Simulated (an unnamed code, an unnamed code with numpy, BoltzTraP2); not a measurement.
# Carriers in MnO2, part 5 of 5

Wanted: the gap, valleys, effective masses and constant-relaxation-time transport of MnO2.

unnamed code; DFT LDA+U, scalar-relativistic, plane waves, PAW.

So far, hole density-of-states mass at 300 K (m_e): step 9 (Boltzmann transport at constant relaxation time) 13.7.

### 10. BoltzTraP2 (continued)

Resolved: 1.6 or more steps of the interpolation mesh to the thermal or Fermi wavevector, and some 400 points in the thermal shell; interpolated between the rows of .condtens and .halltens to the stated doping; y agrees with x. Transport, by row, the first 40 of 48 rows:

```
T (K)  doping (cm^-3, + holes)  mu - E_VBM (eV)  S x (uV/K)  S z (uV/K)  sigma/tau x (1/(Ω m s))  sigma/tau z (1/(Ω m s))  kappa_e/tau x (W/(m K s))  kappa_e/tau z (W/(m K s))  R_H xyz, B along z (cm³/C)  resolved by the mesh
  200                 -1.00e21            1.872       -38.8       -37.5                  3.05e19                  1.93e19                    1.42e14                    9.14e13                    -0.00558                   yes
  200                 -3.00e20            1.777       -80.1         -78                  1.03e19                  6.81e18                    4.64e13                    3.00e13                     -0.0188                   yes
  200                 -1.00e20             1.73      -141.1      -141.2                  3.67e18                  2.42e18                    1.49e13                    9.69e12                     -0.0558                    no
  200                 -3.00e19            1.698      -229.4      -229.2                  1.14e18                  7.49e17                    4.30e12                    2.84e12                      -0.184                    no
  200                 -1.00e19            1.675      -319.4      -318.3                  3.84e17                  2.53e17                    1.41e12                    9.40e11                      -0.549                    no
  200                 -1.00e18            1.634      -515.8      -513.8                  3.86e16                  2.56e16                    1.39e11                    9.38e10                       -5.48                    no
  200                  1.00e18           0.1157       761.8       750.4                  1.04e16                  1.70e15                    2.79e10                     4.21e9                       0.735                   yes
  200                  1.00e19           0.0759       563.4       552.1                  1.04e17                  1.69e16                    2.80e11                    4.23e10                      0.0734                   yes
  200                  3.00e19           0.0568       468.8       457.4                  3.11e17                  5.08e16                    8.42e11                    1.27e11                      0.0244                   yes
  200                  1.00e20           0.0354         365       353.7                  1.04e18                  1.68e17                    2.82e12                    4.26e11                      0.0072                   yes
  200                  3.00e20           0.0146       270.3         259                  3.10e18                  5.00e17                    8.62e12                    1.30e12                      0.0023                   yes
  200                  1.00e21           -0.013       166.3       154.7                  1.03e19                  1.60e18                    3.05e13                    4.57e12                     6.11e-4                   yes
  400                 -1.00e21            1.864       -76.5       -74.7                  2.93e19                  1.86e19                    2.56e14                    1.63e14                    -0.00563                   yes
  400                 -3.00e20            1.764      -142.2      -139.8                  9.92e18                  6.45e18                    7.95e13                    5.11e13                     -0.0188                   yes
  400                 -1.00e20            1.706      -221.3      -219.4                  3.45e18                  2.26e18                    2.62e13                    1.68e13                     -0.0563                   yes
  400                 -3.00e19            1.656      -318.8      -317.1                  1.06e18                  6.91e17                    7.78e12                    5.00e12                      -0.187                   yes
  400                 -1.00e19            1.616      -411.6      -409.9                  3.54e17                  2.32e17                    2.58e12                    1.66e12                       -0.56                   yes
  400                 -1.00e18            1.536      -609.1      -607.5                  3.55e16                  2.33e16                    2.57e11                    1.66e11                        -5.6                   yes
  400                  1.00e18           0.2564         805       802.1                  1.01e16                  1.54e15                    4.76e10                     8.82e9                       0.614                   yes
  400                  1.00e19            0.177       606.7       604.1                  1.01e17                  1.54e16                    4.80e11                    9.02e10                      0.0614                   yes
  400                  3.00e19           0.1389         512       509.4                  3.04e17                  4.62e16                    1.44e12                    2.72e11                      0.0204                   yes
  400                  1.00e20           0.0967         408       405.6                  1.01e18                  1.54e17                    4.84e12                    9.14e11                     0.00611                   yes
  400                  3.00e20           0.0568       312.6       310.8                  3.03e18                  4.58e17                    1.47e13                    2.80e12                     0.00201                   yes
  400                  1.00e21           0.0078       206.4       206.9                  1.00e19                  1.50e18                    5.18e13                    1.00e13                     5.87e-4                   yes
  600                 -1.00e21            1.849      -110.3      -108.7                  2.77e19                  1.76e19                    3.35e14                    2.15e14                    -0.00569                   yes
  600                 -3.00e20            1.741      -188.5      -186.1                  9.29e18                  5.99e18                    1.05e14                    6.72e13                      -0.019                   yes
  600                 -1.00e20            1.668      -273.9      -271.6                  3.21e18                  2.08e18                    3.50e13                    2.25e13                     -0.0569                   yes
  600                 -3.00e19              1.6      -374.2      -371.9                  9.77e17                  6.34e17                    1.05e13                    6.73e12                      -0.189                   yes
  600                 -1.00e19            1.542      -467.8      -465.5                  3.27e17                  2.12e17                    3.50e12                    2.24e12                      -0.568                   yes
  600                 -1.00e18            1.422      -665.7      -663.4                  3.28e16                  2.13e16                    3.49e11                    2.24e11                       -5.68                   yes
  600                  1.00e18           0.4035       827.5       848.3                  9.92e15                  1.56e15                    7.05e10                    1.90e10                       0.672                   yes
  600                  1.00e19           0.2843       629.2       650.3                  9.92e16                  1.56e16                    7.13e11                    1.94e11                      0.0672                   yes
  600                  3.00e19           0.2273       534.5       555.8                  2.97e17                  4.69e16                    2.14e12                    5.84e11                      0.0224                   yes
  600                  1.00e20           0.1643       430.6       452.2                  9.91e17                  1.56e17                    7.19e12                    1.96e12                     0.00673                   yes
  600                  3.00e20           0.1052       335.3         358                  2.97e18                  4.69e17                    2.19e13                    5.98e12                     0.00225                   yes
  600                  1.00e21           0.0346       229.4       256.4                  9.84e18                  1.56e18                    7.67e13                    2.12e13                     6.88e-4                   yes
  800                 -1.00e21            1.828      -139.9      -138.7                  2.56e19                  1.62e19                    3.81e14                    2.43e14                    -0.00581                   yes
  800                 -3.00e20            1.708      -225.3      -223.3                  8.53e18                  5.47e18                    1.21e14                    7.74e13                     -0.0194                   yes
  800                 -1.00e20             1.62      -313.7      -311.6                  2.94e18                  1.89e18                    4.08e13                    2.61e13                      -0.058                   yes
  800                 -3.00e19            1.532      -415.2        -413                  8.92e17                  5.75e17                    1.23e13                    7.86e12                      -0.193                   yes
```

Where its mesh resolves the carriers it lies within 1 µV/K of the own sums, in the mean over directions.

### 11. Transport again, with the gap or the interpolation changed

Another number of star functions tests whether the interpolation has settled.

This step: DFT LDA+U, scalar-relativistic, plane waves, PAW (unnamed code with numpy post-processing).

Mean of the diagonal. The Seebeck coefficient by n-type doping:

```csv
n-type doping (cm^-3),300 K (μV/K),600 K (μV/K),900 K (μV/K)
1.0e17,-768,-864,-895
1.0e18,-570,-665,-724
3.0e18,-476,-571,-630
1.0e19,-373,-467,-526
3.0e19,-281,-374,-432
1.0e20,-186,-273,-330
3.0e20,-113,-188,-241
1.0e21,-57.7,-110,-153
```

Mean of the diagonal. Seebeck coefficient against p-type doping:

```csv
p-type doping (cm^-3),300 K (μV/K),600 K (μV/K),900 K (μV/K)
1.0e17,984,1033,682
1.0e18,786,835,866
3.0e18,691,740,776
1.0e19,588,636,673
3.0e19,493,542,578
1.0e20,389,438,474
3.0e20,294,343,380
1.0e21,188,238,276
```

Settings: bands on 18×18×18 points, 7668 star functions (12 a point), sums on 120×120×120; no shift of the gap.

For p-type 1e18 cm⁻³ at 900 K the Seebeck coefficient goes from 866 to 866 µV/K.

### 12. Summary of results

```
gap                                                      : 1.694 eV, indirect
valence-band maximum                                     : k = (0.24, 0.24, 0.39)
conduction-band minimum                                  : k = (0.21, 0.21, 0.51)
electron masses (mₑ)                                     : 0.549, 1.05, 1.08
electron valleys                                         : 6
hole masses (mₑ)                                         : 1.51, 10.1, 12.8
hole valleys                                             : 6
Seebeck coefficient at 300 K, n-type 1e19 cm⁻³ (x, y, z) : -373, -373, -372 µV/K
Seebeck coefficient at 300 K, p-type 1e19 cm⁻³ (x, y, z) : 591, 591, 581 µV/K
```

**Reading.** MnO2 has an indirect gap of 1.69 eV at this level, from k = (0.24, 0.24, 0.39) to k = (0.21, 0.21, 0.51), with conductivity masses of 0.81 mₑ (from the curvature) for electrons and 3.6 mₑ for holes. The conduction valley is anisotropic: its heaviest mass is 2.0 times its lightest. At 1e20 cm⁻³ and 300 K the power factor over τ is about equal for electrons and holes. BoltzTraP2 and the finer own interpolation differ by 0 µV/K in the median over 12 shared points, 0 at most. Between 1e17 and 1e18 cm⁻³ the Seebeck coefficient of holes falls by 198 µV/K, the (k/e) ln 10 = 198 µV/K a decade of a non-degenerate gas. At 300 K and 1e18 cm⁻³ the holes give a Lorenz number of 1.23e-8 V²/K², against 1.86e-8 for one parabolic band: bands that are flat along one direction or narrow against kT pull it down (1.49e-8 in two dimensions). Semilocal functionals usually give gaps that are too small, and light masses that are too light along with them. The magnetic state is the one reached from the typed moments and may not be the lowest. The cell carries a net moment that comes from the starting order; the ground state may order otherwise, with other bands. A valley off the symmetry points is so flat that its masses mean little at room temperature. Heavy hole masses rest on level differences of a few meV, which the changing plane-wave count disturbs at this cutoff; they can be off by a quarter. With a net moment the two band edges can belong to opposite spins, so this gap need not be an optical one.

Measured cost of this study's runs, whether or not they are used above (MnO2, 3 atoms), all on 2 threads of AMD EPYC 9R45 (Zen 5), shared host:

| program | run | level | k-mesh | cutoff | dense mesh | runs | wall time |
| --- | --- | --- | --- | --- | --- | --- | --- |
| unnamed code | SCF | LDA+U, spin-polarised | 9×9×9 | 420 eV | – | 1 | 2 s |
| unnamed code | cell relaxation | LDA+U, spin-polarised | 12×12×12 | 420 eV | – | 2 | 21 to 34 s each |
| unnamed code | SCF | LDA+U, spin-polarised | 12×12×12 | 420 eV | – | 1 | 4.2 s |
| unnamed code | SCF, dense-mesh levels and bands, from a saved state | LDA+U, spin-polarised | 12×12×12 | 420 eV | 18×18×18 | 1 | 6.9 s |
| unnamed code | SCF and states at listed k-points, from a saved state | LDA+U, spin-polarised | 12×12×12 | 420 eV | – | 3 | 2.7 to 4 s each |
| BoltzTraP2 | BoltzTraP2 interpolation and integration | LDA+U, spin-polarised | – | – | 18×18×18 | 1 | 5.8 s |
| unnamed code | relaxation of atoms and states at listed k-points | LDA+U, spin-polarised | 9×9×9 | 420 eV | – | 6 | 6.2 to 15 s each |
| unnamed code | DFPT phonons | LDA+U, spin-polarised | 12×12×12 | 420 eV | – | 1 | 2 min |
| unnamed code | SCF | r2SCAN+U, spin-polarised | 12×12×12 | 500 eV | – | 1 | 11 s |
| unnamed code | SCF, dense-mesh levels and bands, from a saved state | r2SCAN+U, spin-polarised | 12×12×12 | 500 eV | 18×18×18 | 1 | 23 s |
| unnamed code | SCF and states at listed k-points, from a saved state | r2SCAN+U, spin-polarised | 12×12×12 | 500 eV | – | 3 | 5.3 to 9.6 s each |
| BoltzTraP2 | BoltzTraP2 interpolation and integration | r2SCAN+U, spin-polarised | – | – | 18×18×18 | 1 | 5.2 s |

[Launcher and loader lines and one remark on files are left out of these logs.]

[Logs are printed without paths, hosts, clocks, repeated set-up lines and the standing remarks that a program may print on its own settings, such as how far it seeks lower states.]

[Hosts, paths, dates, database ids (printed as entryN), source tags and the programs' standing remarks are cut or masked in the printed files.]
